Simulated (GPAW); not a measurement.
# Core-hole calculation of the K K edge in KAgF3 (Cmmm)

Aim: the near-edge shape at the K K edge of KAgF3 (Cmmm), and what the core hole does to it.

Calculated with GPAW 26.7.0; X-ray absorption from dipole matrix elements to empty bands, plane-wave PAW LDA.

Most raw output is cut from this account.

## 1. Starting point

Symmetry: Cmmm, No. 65, orthorhombic system. The conventional cell has a = 6.186 Å, b = 6.270 Å, c = 4.150 Å, α = 90.00°, β = 90.00°, γ = 90.00°. Nearest to Ag lie 6 F at 2.08 to 2.20 Å. Nearest to K lie 12 F at 3.03 to 3.13 Å. Nearest to F lie 2 Ag at 2.08 Å and 4 K at 3.09 to 3.13 Å. Nearest to F lie 2 Ag at 2.20 Å and 4 K at 3.03 Å. Farther neighbours and most contacts between anions are not listed.

As a file:

```cif
data_structure
_symmetry_space_group_name_H-M 'Cmmm'
_symmetry_Int_Tables_number 65
_cell_length_a 6.1860
_cell_length_b 6.2700
_cell_length_c 4.1500
_cell_angle_alpha 90.000
_cell_angle_beta 90.000
_cell_angle_gamma 90.000
_cell_volume 160.96
loop_
_atom_site_label
_atom_site_type_symbol
_atom_site_symmetry_multiplicity
_atom_site_Wyckoff_symbol
_atom_site_fract_x
_atom_site_fract_y
_atom_site_fract_z
_atom_site_occupancy
Ag1 Ag 2 b 0.50000 0.00000 0.00000 1
K1 K 2 d 0.00000 0.00000 0.50000 1
F1 F 2 c 0.50000 0.00000 0.50000 1
F2 F 4 e 0.25000 0.25000 0.00000 1
```

## 2. The field without a hole

A plain self-consistent run shows whether there is a gap, which decides the set-up of the core-hole run.

Contents of scf.py:

```python
import numpy as np
from ase import Atoms
from ase.parallel import parprint, paropen
from gpaw import GPAW, PW, FermiDirac, Mixer, MixerDif, setup_paths
from gpaw.test import gen
setup_paths.insert(0, '.')
gen('K', name='nch1s', xcname='LDA', corehole=(1, 0, 0), write_xml=True)
from gpaw.mpi import world
world.barrier()

atoms = Atoms('AgKF3',
    cell=[[3.093, -3.135, 0],
     [3.093, 3.135, 0],
     [0, 0, 4.15]],
    scaled_positions=[[0.5, 0.5, 0],
     [0, 0, 0.5],
     [0.5, 0.5, 0.5],
     [0, 0.5, 0],
     [0.5, 0, 0]],
    pbc=True)
atoms.calc = calc = GPAW(legacy_gpaw=True, mode=PW(500), xc='LDA', setups={1: 'nch1s'},
    kpts={'size': (6, 6, 6), 'gamma': True}, occupations=FermiDirac(0.05),
    charge=0, mixer=Mixer(0.1, 5, 50), maxiter=150,
    convergence={'density': 0.0001}, txt='scf.txt')
energy = atoms.get_potential_energy() + calc.get_reference_energy()
ef = calc.get_fermi_level()
out = dict(energy=energy, fermi=ef, forces=atoms.get_forces().tolist())
parprint(f'all-electron energy {energy:.4f} eV, Fermi level {ef:.4f} eV')
ev = np.array([[calc.get_eigenvalues(k, s) for k in range(len(calc.get_ibz_k_points()))] for s in range(calc.get_number_of_spins())])
out['homo'], out['lumo'], out['counts'] = ev[ev < ef].max(), ev[ev > ef].min(), sorted(set((ev < ef).sum((0, 2)).tolist()))
out['filled'] = (ev[:, 0] < ef).sum(1).tolist()
import json
with paropen('out.json', 'w') as f:
    json.dump(out, f)
```

Started as:

```sh
> OMP_NUM_THREADS=1 mpirun -n 4 gpaw python scf.py
```

Elapsed: 16 s, on 4 MPI ranks of Arm Neoverse V2, shared host; peak memory 0.21 GiB; 63 s of CPU time.

The mesh shows no gap, so the system is treated as a metal and the core electron is put at the Fermi level (neutral cell).

## 3. Spectrum without a core hole, K atom 2

This cheap baseline ignores the attraction of the hole: it shows the absorber's empty states as they are in the ground state. The data set with a hole of occupation 0 only carries the core orbital.

The absorber has 8 F at 3.03 Å, 2 F at 3.09 Å and 2 F at 3.13 Å (distorted cuboctahedral, site symmetry mmm).

Contents of xas.py:

```python
import numpy as np
from ase import Atoms
from ase.parallel import parprint, paropen
from gpaw import GPAW, PW, FermiDirac, Mixer, MixerDif, setup_paths
from gpaw.test import gen
setup_paths.insert(0, '.')
gen('K', name='nch1s', xcname='LDA', corehole=(1, 0, 0), write_xml=True)
from gpaw.mpi import world
world.barrier()

atoms = Atoms('AgKF3',
    cell=[[3.093, -3.135, 0],
     [3.093, 3.135, 0],
     [0, 0, 4.15]],
    scaled_positions=[[0.5, 0.5, 0],
     [0, 0, 0.5],
     [0.5, 0.5, 0.5],
     [0, 0.5, 0],
     [0.5, 0, 0]],
    pbc=True)
atoms.calc = calc = GPAW(legacy_gpaw=True, mode=PW(500), xc='LDA', setups={1: 'nch1s'},
    kpts={'size': (8, 8, 8), 'gamma': True}, occupations=FermiDirac(0.1),
    charge=0, mixer=Mixer(0.1, 5, 50), maxiter=150,
    convergence={'density': 0.0001}, txt='scf.txt')
energy = atoms.get_potential_energy() + calc.get_reference_energy()
ef = calc.get_fermi_level()
out = dict(energy=energy, fermi=ef, forces=atoms.get_forces().tolist())
parprint(f'all-electron energy {energy:.4f} eV, Fermi level {ef:.4f} eV')
ev = np.array([[calc.get_eigenvalues(k, s) for k in range(len(calc.get_ibz_k_points()))] for s in range(calc.get_number_of_spins())])
out['homo'], out['lumo'], out['counts'] = ev[ev < ef].max(), ev[ev > ef].min(), sorted(set((ev < ef).sum((0, 2)).tolist()))
out['filled'] = (ev[:, 0] < ef).sum(1).tolist()

from ase.units import Ha
from gpaw.xas import dipole_matrix_elements
nb = int(calc.get_number_of_electrons() / 2) + 51
top, nb = nb, nb + 8 + nb // 12
nscf = calc.fixed_density(kpts={'size': (5, 5, 5), 'gamma': True}, nbands=nb,
    convergence={'bands': top, 'eigenstates': 1e-5}, maxiter=60, txt='nscf.txt')
cell = atoms.cell.array
ops = [cell.T @ U.T @ np.linalg.inv(cell.T) for U in nscf.wfs.kd.symmetry.op_scc]
E = np.arange(-25, 34, 0.1)
fwhm = np.interp(E, [4, 25], [0.9, 3.5])
Y, X, zero, highest = 0, 0, 1e9, 1e9
for spin in range(nscf.get_number_of_spins()):
    wfs = nscf.wfs
    A = dipole_matrix_elements(wfs.setups[1])
    eps = np.zeros((wfs.kd.nibzkpts, nb))
    d = np.zeros((3, A.shape[1], wfs.kd.nibzkpts, nb), complex)
    for kpt in wfs.kpt_u:
        if kpt.s == spin and 1 in kpt.P_ani:
            eps[kpt.k] = kpt.eps_n * Ha
            d[:, :, kpt.k] = (kpt.weight * wfs.nspins / 2) ** 0.5 * np.inner(A, kpt.P_ani[1])
    world.sum(eps)
    world.sum(d)
    T = np.einsum('amkn,bmkn->abkn', d, d.conj()).real
    T = sum(np.einsum('ai,ijkn,bj->abkn', R, T, R) for R in ops) / len(ops)
    empty = eps > ef
    zero, highest = min(zero, eps[empty].min()), min(highest, eps[:, top - 1].min())
    lines = [(eps, T, empty)] if spin == 0 else lines + [(eps, T, empty)]
for eps, T, empty in lines:
    f = np.einsum('aakn->akn', T).reshape(3, -1)
    x = eps.ravel() - zero
    w = np.interp(x, E, fwhm) / 2.35482
    g = np.exp(-0.5 * ((E[:, None] - x) / w) ** 2) / (w * (2 * np.pi) ** 0.5)
    Y = Y + (f * empty.ravel()) @ g.T
    X = X + (f * ~empty.ravel()) @ g.T
out.update(E=E.round(2).tolist(), xas=Y.tolist(), xes=X.tolist(), zero=zero, valid=highest - zero, nk=len(eps), nb=nb)
for i in range(0, len(E), 10):
    parprint(f'{E[i]:7.2f}', *(f'{v:10.3e}' for v in Y[:, i]))
import json
with paropen('out.json', 'w') as f:
    json.dump(out, f)
```

Started as:

```sh
> OMP_NUM_THREADS=1 mpirun -n 4 gpaw python xas.py
```

Wall time 44 s (4 MPI ranks); peak memory 0.28 GiB; 3 min of CPU time.

The K K spectrum, K atom 2, no core hole (energy from the lowest empty level; intensity scaled to a mean of 1 over the first 20 eV; polarised curves are means over the symmetry-equivalent atoms):

| E (eV) | isotropic | ε ∥ x | ε ∥ y | ε ∥ z |
| --- | --- | --- | --- | --- |
| -2.0 | 0.00 | 0.00 | 0.00 | 0.00 |
| -1.4 | 0.00 | 0.00 | 0.00 | 0.00 |
| -0.8 | 0.00 | 0.00 | 0.00 | 0.00 |
| -0.2 | 0.00 | 0.00 | 0.00 | 0.00 |
| 0.4 | 0.00 | 0.00 | 0.00 | 0.00 |
| 1.0 | 0.00 | 0.00 | 0.00 | 0.00 |
| 1.6 | 0.00 | 0.00 | 0.00 | 0.00 |
| 2.2 | 0.00 | 0.00 | 0.00 | 0.00 |
| 2.8 | 0.03 | 0.03 | 0.03 | 0.02 |
| 3.4 | 0.08 | 0.08 | 0.08 | 0.08 |
| 4.0 | 0.13 | 0.15 | 0.14 | 0.11 |
| 4.6 | 0.33 | 0.36 | 0.35 | 0.28 |
| 5.2 | 0.43 | 0.42 | 0.41 | 0.47 |
| 5.8 | 0.45 | 0.44 | 0.42 | 0.48 |
| 6.4 | 0.63 | 0.60 | 0.58 | 0.70 |
| 7.0 | 0.89 | 0.82 | 0.84 | 1.01 |
| 7.6 | 0.95 | 0.88 | 0.92 | 1.06 |
| 8.2 | 0.83 | 0.74 | 0.79 | 0.95 |
| 8.8 | 0.88 | 0.79 | 0.83 | 1.03 |
| 9.4 | 1.10 | 1.09 | 1.15 | 1.06 |
| 10.0 | 1.51 | 1.72 | 1.78 | 1.01 |
| 10.6 | 2.10 | 2.46 | 2.53 | 1.30 |
| 11.2 | 2.65 | 2.99 | 3.05 | 1.91 |
| 11.8 | 3.03 | 3.22 | 3.21 | 2.66 |
| 12.4 | 3.06 | 3.03 | 2.95 | 3.21 |
| 13.0 | 2.67 | 2.46 | 2.35 | 3.21 |
| 13.6 | 2.08 | 1.80 | 1.70 | 2.75 |
| 14.2 | 1.56 | 1.30 | 1.22 | 2.17 |
| 14.8 | 1.17 | 0.98 | 0.93 | 1.61 |
| 15.4 | 0.86 | 0.76 | 0.72 | 1.08 |
| 16.0 | 0.63 | 0.63 | 0.59 | 0.66 |
| 16.6 | 0.54 | 0.61 | 0.59 | 0.44 |
| 17.2 | 0.60 | 0.70 | 0.70 | 0.41 |
| 17.8 | 0.76 | 0.85 | 0.87 | 0.55 |
| 18.4 | 0.93 | 1.01 | 1.01 | 0.77 |
| 19.0 | 1.06 | 1.11 | 1.09 | 1.00 |
| 19.6 | 1.12 | 1.13 | 1.09 | 1.14 |
| 20.2 | 1.10 | 1.10 | 1.05 | 1.16 |
| 20.8 | 1.05 | 1.04 | 1.00 | 1.11 |
| 21.4 | 0.99 | 0.99 | 0.96 | 1.02 |
| 22.0 | 0.96 | 0.96 | 0.96 | 0.96 |
| 22.6 | 0.96 | 0.95 | 0.97 | 0.95 |
| 23.2 | 0.98 | 0.96 | 1.00 | 0.98 |
| 23.8 | 1.00 | 0.96 | 1.01 | 1.03 |
| 24.4 | 1.00 | 0.94 | 0.99 | 1.08 |
| 25.0 | 0.97 | 0.90 | 0.94 | 1.08 |
| 25.6 | 0.92 | 0.84 | 0.88 | 1.02 |
| 26.2 | 0.86 | 0.80 | 0.85 | 0.93 |
| 26.8 | 0.83 | 0.80 | 0.86 | 0.83 |
| 27.4 | 0.85 | 0.85 | 0.92 | 0.77 |
| 28.0 | 0.93 | 0.95 | 1.04 | 0.79 |
| 28.6 | 1.08 | 1.11 | 1.21 | 0.91 |
| 29.2 | 1.29 | 1.32 | 1.44 | 1.11 |
| 29.8 | 1.55 | 1.57 | 1.70 | 1.38 |
| 30.4 | 1.82 | 1.84 | 1.97 | 1.65 |
| 31.0 | 2.04 | 2.07 | 2.18 | 1.88 |
| 31.6 | 2.18 | 2.22 | 2.29 | 2.04 |

Main maxima below 30 eV (height): 7.4 eV (0.97), 12.1 eV (3.10) and 19.7 eV (1.12). A K edge sees empty p states on the absorber.

The same matrix elements for filled bands give the K K emission of K atom 2 (ground-state approximation; energy from the lowest empty level, largest value 1):

| E (eV) | emission |
| --- | --- |
| -24.00 | 0.00 |
| -23.25 | 0.00 |
| -22.50 | 0.00 |
| -21.75 | 0.00 |
| -21.00 | 0.00 |
| -20.25 | 0.00 |
| -19.50 | 0.00 |
| -18.75 | 0.00 |
| -18.00 | 0.00 |
| -17.25 | 0.00 |
| -16.50 | 0.00 |
| -15.75 | 0.00 |
| -15.00 | 0.00 |
| -14.25 | 0.00 |
| -13.50 | 0.00 |
| -12.75 | 0.34 |
| -12.00 | 0.89 |
| -11.25 | 0.06 |
| -10.50 | 0.00 |
| -9.75 | 0.00 |
| -9.00 | 0.00 |
| -8.25 | 0.00 |
| -7.50 | 0.00 |
| -6.75 | 0.00 |
| -6.00 | 0.00 |
| -5.25 | 0.01 |
| -4.50 | 0.01 |
| -3.75 | 0.00 |
| -3.00 | 0.00 |
| -2.25 | 0.00 |
| -1.50 | 0.00 |
| -0.75 | 0.00 |
| 0.00 | 0.00 |
| 0.75 | 0.00 |
| 1.50 | 0.00 |
| 2.25 | 0.00 |
| 3.00 | 0.00 |

Emission maxima: -12.2 eV (1.00).

## 4. Supercell without a hole, the energy reference

The photon energy needs a difference of total energies, so the cell and mesh of the coming hole run are first run without a hole.

scf.py, as its differences from that of step 2:

```diff
@@ -10,14 +10,29 @@
 
-atoms = Atoms('AgKF3',
-    cell=[[3.093, -3.135, 0],
-     [3.093, 3.135, 0],
-     [0, 0, 4.15]],
-    scaled_positions=[[0.5, 0.5, 0],
+atoms = Atoms('Ag4K4F12',
+    cell=[[-6.186, 0, -4.15],
+     [6.186, 0, -4.15],
+     [0, -6.27, 4.15]],
+    scaled_positions=[[0.75, 0.25, 0],
+     [0.25, 0.25, 0.5],
+     [0.25, 0.75, 0],
+     [0.75, 0.75, 0.5],
+     [0.75, 0.75, 0],
+     [0.25, 0.75, 0.5],
+     [0.25, 0.25, 0],
+     [0.75, 0.25, 0.5],
+     [0.5, 0, 0],
      [0, 0, 0.5],
+     [0, 0.5, 0],
      [0.5, 0.5, 0.5],
-     [0, 0.5, 0],
-     [0.5, 0, 0]],
+     [0.75, 0, 0.75],
+     [0.25, 0, 0.25],
+     [0.25, 0.5, 0.75],
+     [0.75, 0.5, 0.25],
+     [0, 0.25, 0.25],
+     [0.5, 0.25, 0.75],
+     [0.5, 0.75, 0.25],
+     [0, 0.75, 0.75]],
     pbc=True)
-atoms.calc = calc = GPAW(legacy_gpaw=True, mode=PW(500), xc='LDA', setups={1: 'nch1s'},
-    kpts={'size': (6, 6, 6), 'gamma': True}, occupations=FermiDirac(0.05),
+atoms.calc = calc = GPAW(legacy_gpaw=True, mode=PW(500), xc='LDA', setups={4: 'nch1s'},
+    kpts={'size': (3, 3, 3), 'gamma': True}, occupations=FermiDirac(0.1),
     charge=0, mixer=Mixer(0.1, 5, 50), maxiter=150,
```

Started as:

```sh
> OMP_NUM_THREADS=1 mpirun -n 4 gpaw python scf.py
```

It took 71 s on 4 MPI ranks; peak memory 0.41 GiB.

Reference energy: -675692.338 eV with the cores included.

## 5. Spectrum with XCH, K atom 2

The holes are 7.4 Å apart. In GPAW the data set carries the hole's charge, so charge=0 means a charged cell and charge=-1 a neutral one. The excited electron is kept in the cell, where it fills the lowest empty states and screens the hole. After the field has converged, empty bands are computed with the density fixed and the dipole matrix elements are summed.

xas.py, as its differences from that of step 3:

```diff
@@ -6,3 +6,3 @@
 setup_paths.insert(0, '.')
-gen('K', name='nch1s', xcname='LDA', corehole=(1, 0, 0), write_xml=True)
+gen('K', name='fch1s', xcname='LDA', corehole=(1, 0, 1), write_xml=True)
 from gpaw.mpi import world
@@ -10,15 +10,30 @@
 
-atoms = Atoms('AgKF3',
-    cell=[[3.093, -3.135, 0],
-     [3.093, 3.135, 0],
-     [0, 0, 4.15]],
-    scaled_positions=[[0.5, 0.5, 0],
+atoms = Atoms('Ag4K4F12',
+    cell=[[-6.186, 0, -4.15],
+     [6.186, 0, -4.15],
+     [0, -6.27, 4.15]],
+    scaled_positions=[[0.75, 0.25, 0],
+     [0.25, 0.25, 0.5],
+     [0.25, 0.75, 0],
+     [0.75, 0.75, 0.5],
+     [0.75, 0.75, 0],
+     [0.25, 0.75, 0.5],
+     [0.25, 0.25, 0],
+     [0.75, 0.25, 0.5],
+     [0.5, 0, 0],
      [0, 0, 0.5],
+     [0, 0.5, 0],
      [0.5, 0.5, 0.5],
-     [0, 0.5, 0],
-     [0.5, 0, 0]],
+     [0.75, 0, 0.75],
+     [0.25, 0, 0.25],
+     [0.25, 0.5, 0.75],
+     [0.75, 0.5, 0.25],
+     [0, 0.25, 0.25],
+     [0.5, 0.25, 0.75],
+     [0.5, 0.75, 0.25],
+     [0, 0.75, 0.75]],
     pbc=True)
-atoms.calc = calc = GPAW(legacy_gpaw=True, mode=PW(500), xc='LDA', setups={1: 'nch1s'},
-    kpts={'size': (8, 8, 8), 'gamma': True}, occupations=FermiDirac(0.1),
-    charge=0, mixer=Mixer(0.1, 5, 50), maxiter=150,
+atoms.calc = calc = GPAW(legacy_gpaw=True, mode=PW(500), xc='LDA', setups={4: 'fch1s'},
+    kpts={'size': (3, 3, 3), 'gamma': True}, occupations=FermiDirac(0.1),
+    charge=-1, mixer=Mixer(0.1, 5, 50), maxiter=150,
     convergence={'density': 0.0001}, txt='scf.txt')
@@ -34,5 +49,5 @@
 from gpaw.xas import dipole_matrix_elements
-nb = int(calc.get_number_of_electrons() / 2) + 51
+nb = int(calc.get_number_of_electrons() / 2) + 194
 top, nb = nb, nb + 8 + nb // 12
-nscf = calc.fixed_density(kpts={'size': (5, 5, 5), 'gamma': True}, nbands=nb,
+nscf = calc.fixed_density(kpts={'size': (4, 4, 4), 'gamma': True}, nbands=nb,
     convergence={'bands': top, 'eigenstates': 1e-5}, maxiter=60, txt='nscf.txt')
@@ -40,3 +55,3 @@
 ops = [cell.T @ U.T @ np.linalg.inv(cell.T) for U in nscf.wfs.kd.symmetry.op_scc]
-E = np.arange(-25, 34, 0.1)
+E = np.arange(-6, 34, 0.1)
 fwhm = np.interp(E, [4, 25], [0.9, 3.5])
@@ -45,3 +60,3 @@
     wfs = nscf.wfs
-    A = dipole_matrix_elements(wfs.setups[1])
+    A = dipole_matrix_elements(wfs.setups[4])
     eps = np.zeros((wfs.kd.nibzkpts, nb))
@@ -49,5 +64,5 @@
     for kpt in wfs.kpt_u:
-        if kpt.s == spin and 1 in kpt.P_ani:
+        if kpt.s == spin and 4 in kpt.P_ani:
             eps[kpt.k] = kpt.eps_n * Ha
-            d[:, :, kpt.k] = (kpt.weight * wfs.nspins / 2) ** 0.5 * np.inner(A, kpt.P_ani[1])
+            d[:, :, kpt.k] = (kpt.weight * wfs.nspins / 2) ** 0.5 * np.inner(A, kpt.P_ani[4])
     world.sum(eps)
```

Started as:

```sh
> OMP_NUM_THREADS=1 mpirun -n 4 gpaw python xas.py
```

Wall time 8.4 min (4 MPI ranks); peak memory 0.82 GiB; 34 min of CPU time.

The K K spectrum, K atom 2, excited-electron core hole (neutral cell) (energy from the lowest empty level; intensity scaled to a mean of 1 over the first 20 eV; polarised curves are means over the symmetry-equivalent atoms):

| E (eV) | isotropic | ε ∥ x | ε ∥ y | ε ∥ z |
| --- | --- | --- | --- | --- |
| -2.0 | 0.00 | 0.00 | 0.00 | 0.00 |
| -1.4 | 0.00 | 0.00 | 0.00 | 0.00 |
| -0.8 | 0.00 | 0.00 | 0.00 | 0.00 |
| -0.2 | 0.00 | 0.00 | 0.00 | 0.00 |
| 0.4 | 0.00 | 0.00 | 0.00 | 0.00 |
| 1.0 | 0.00 | 0.00 | 0.00 | 0.00 |
| 1.6 | 0.01 | 0.01 | 0.01 | 0.01 |
| 2.2 | 0.03 | 0.03 | 0.03 | 0.03 |
| 2.8 | 0.06 | 0.07 | 0.07 | 0.06 |
| 3.4 | 0.31 | 0.33 | 0.33 | 0.28 |
| 4.0 | 0.89 | 0.92 | 0.91 | 0.83 |
| 4.6 | 1.45 | 1.44 | 1.43 | 1.49 |
| 5.2 | 1.66 | 1.54 | 1.54 | 1.90 |
| 5.8 | 1.47 | 1.36 | 1.41 | 1.64 |
| 6.4 | 1.62 | 1.52 | 1.67 | 1.66 |
| 7.0 | 1.76 | 1.78 | 1.90 | 1.60 |
| 7.6 | 1.84 | 2.00 | 2.02 | 1.51 |
| 8.2 | 2.22 | 2.55 | 2.48 | 1.63 |
| 8.8 | 2.46 | 2.79 | 2.70 | 1.88 |
| 9.4 | 2.23 | 2.35 | 2.29 | 2.06 |
| 10.0 | 1.99 | 1.91 | 1.88 | 2.18 |
| 10.6 | 1.82 | 1.63 | 1.59 | 2.24 |
| 11.2 | 1.54 | 1.30 | 1.24 | 2.07 |
| 11.8 | 1.14 | 0.94 | 0.88 | 1.61 |
| 12.4 | 0.81 | 0.67 | 0.63 | 1.12 |
| 13.0 | 0.59 | 0.51 | 0.48 | 0.78 |
| 13.6 | 0.43 | 0.39 | 0.38 | 0.53 |
| 14.2 | 0.31 | 0.31 | 0.30 | 0.33 |
| 14.8 | 0.26 | 0.29 | 0.29 | 0.20 |
| 15.4 | 0.31 | 0.36 | 0.38 | 0.19 |
| 16.0 | 0.46 | 0.54 | 0.57 | 0.27 |
| 16.6 | 0.67 | 0.77 | 0.80 | 0.46 |
| 17.2 | 0.88 | 0.96 | 0.97 | 0.70 |
| 17.8 | 1.00 | 1.05 | 1.03 | 0.92 |
| 18.4 | 1.01 | 1.02 | 0.98 | 1.04 |
| 19.0 | 0.96 | 0.94 | 0.91 | 1.04 |
| 19.6 | 0.90 | 0.86 | 0.85 | 0.97 |
| 20.2 | 0.85 | 0.83 | 0.85 | 0.88 |
| 20.8 | 0.85 | 0.84 | 0.88 | 0.84 |
| 21.4 | 0.89 | 0.88 | 0.93 | 0.85 |
| 22.0 | 0.95 | 0.92 | 0.99 | 0.92 |
| 22.6 | 1.00 | 0.96 | 1.03 | 1.01 |
| 23.2 | 1.03 | 0.97 | 1.03 | 1.08 |
| 23.8 | 1.01 | 0.94 | 1.00 | 1.09 |
| 24.4 | 0.97 | 0.91 | 0.96 | 1.04 |
| 25.0 | 0.94 | 0.91 | 0.96 | 0.94 |
| 25.6 | 0.95 | 0.96 | 1.02 | 0.87 |
| 26.2 | 1.02 | 1.07 | 1.14 | 0.86 |
| 26.8 | 1.17 | 1.25 | 1.33 | 0.94 |
| 27.4 | 1.38 | 1.46 | 1.55 | 1.12 |
| 28.0 | 1.61 | 1.69 | 1.76 | 1.37 |
| 28.6 | 1.82 | 1.88 | 1.93 | 1.64 |
| 29.2 | 1.96 | 2.01 | 2.01 | 1.86 |
| 29.8 | 1.99 | 2.03 | 1.98 | 1.97 |
| 30.4 | 1.92 | 1.94 | 1.85 | 1.96 |
| 31.0 | 1.76 | 1.78 | 1.66 | 1.83 |
| 31.6 | 1.55 | 1.58 | 1.44 | 1.64 |

Main maxima below 30 eV (height): 5.1 eV (1.66), 8.8 eV (2.46), 18.2 eV (1.02), 23.3 eV (1.03) and 29.7 eV (1.99). 

The total-energy difference is 3610.33 eV. One term is added: -19.73 eV, since the hole is spin-paired here and a spin-polarised one costs that much less in the free atom (computed apart). The photon energy is then 3590.60 eV. The tabulated edge of the element is 3608.4 eV. The functional leaves an error in such absolute values: in the free atom LDA prices this hole 11.1 eV below PBE (computed apart), and PBE is itself good to a few eV.

## 6. Reference energy of the cell

The cell and mesh change for the next run, so it gets a reference energy of its own.

Contents of scf.py:

```python
import numpy as np
from ase import Atoms
from ase.parallel import parprint, paropen
from gpaw import GPAW, PW, FermiDirac, Mixer, MixerDif, setup_paths
from gpaw.test import gen
setup_paths.insert(0, '.')
gen('K', name='nch1s', xcname='LDA', corehole=(1, 0, 0), write_xml=True)
from gpaw.mpi import world
world.barrier()

atoms = Atoms('AgKF3',
    cell=[[0, 0, 4.15],
     [3.093, -3.135, 0],
     [3.093, 3.135, 0]],
    scaled_positions=[[0, 0.5, 0.5],
     [0.5, 0, 0],
     [0.5, 0.5, 0.5],
     [0, 0, 0.5],
     [0, 0.5, 0]],
    pbc=True)
atoms.calc = calc = GPAW(legacy_gpaw=True, mode=PW(500), xc='LDA', setups={1: 'nch1s'},
    kpts={'size': (4, 4, 4), 'gamma': True}, occupations=FermiDirac(0.1),
    charge=0, mixer=Mixer(0.1, 5, 50), maxiter=150,
    convergence={'density': 0.0001}, txt='scf.txt')
energy = atoms.get_potential_energy() + calc.get_reference_energy()
ef = calc.get_fermi_level()
out = dict(energy=energy, fermi=ef, forces=atoms.get_forces().tolist())
parprint(f'all-electron energy {energy:.4f} eV, Fermi level {ef:.4f} eV')
ev = np.array([[calc.get_eigenvalues(k, s) for k in range(len(calc.get_ibz_k_points()))] for s in range(calc.get_number_of_spins())])
out['homo'], out['lumo'], out['counts'] = ev[ev < ef].max(), ev[ev > ef].min(), sorted(set((ev < ef).sum((0, 2)).tolist()))
out['filled'] = (ev[:, 0] < ef).sum(1).tolist()
import json
with paropen('out.json', 'w') as f:
    json.dump(out, f)
```

Started as:

```sh
> OMP_NUM_THREADS=1 mpirun -n 4 gpaw python scf.py
```

The job ended after 8.6 s (4 MPI ranks; peak memory 0.19 GiB; 34 s of CPU time).

(Continued in part 2 of 2.)

[Logs are printed without paths, hosts, clocks, repeated set-up lines and the standing remarks that a program may print on its own settings, such as how far it seeks lower states.]

[Hosts, paths, dates, database ids (printed as entryN), source tags and the programs' standing remarks are cut or masked in the printed files.]

[Lists of maxima count a maximum above −3 eV only where it reaches 4 % of the highest in the window and stands out from its surroundings by 2 % of it (1.5 % where it reaches 55 %); shoulders and weaker maxima are passed over, and of the rest the first, up to two pre-edge ones and the few strongest are named.]
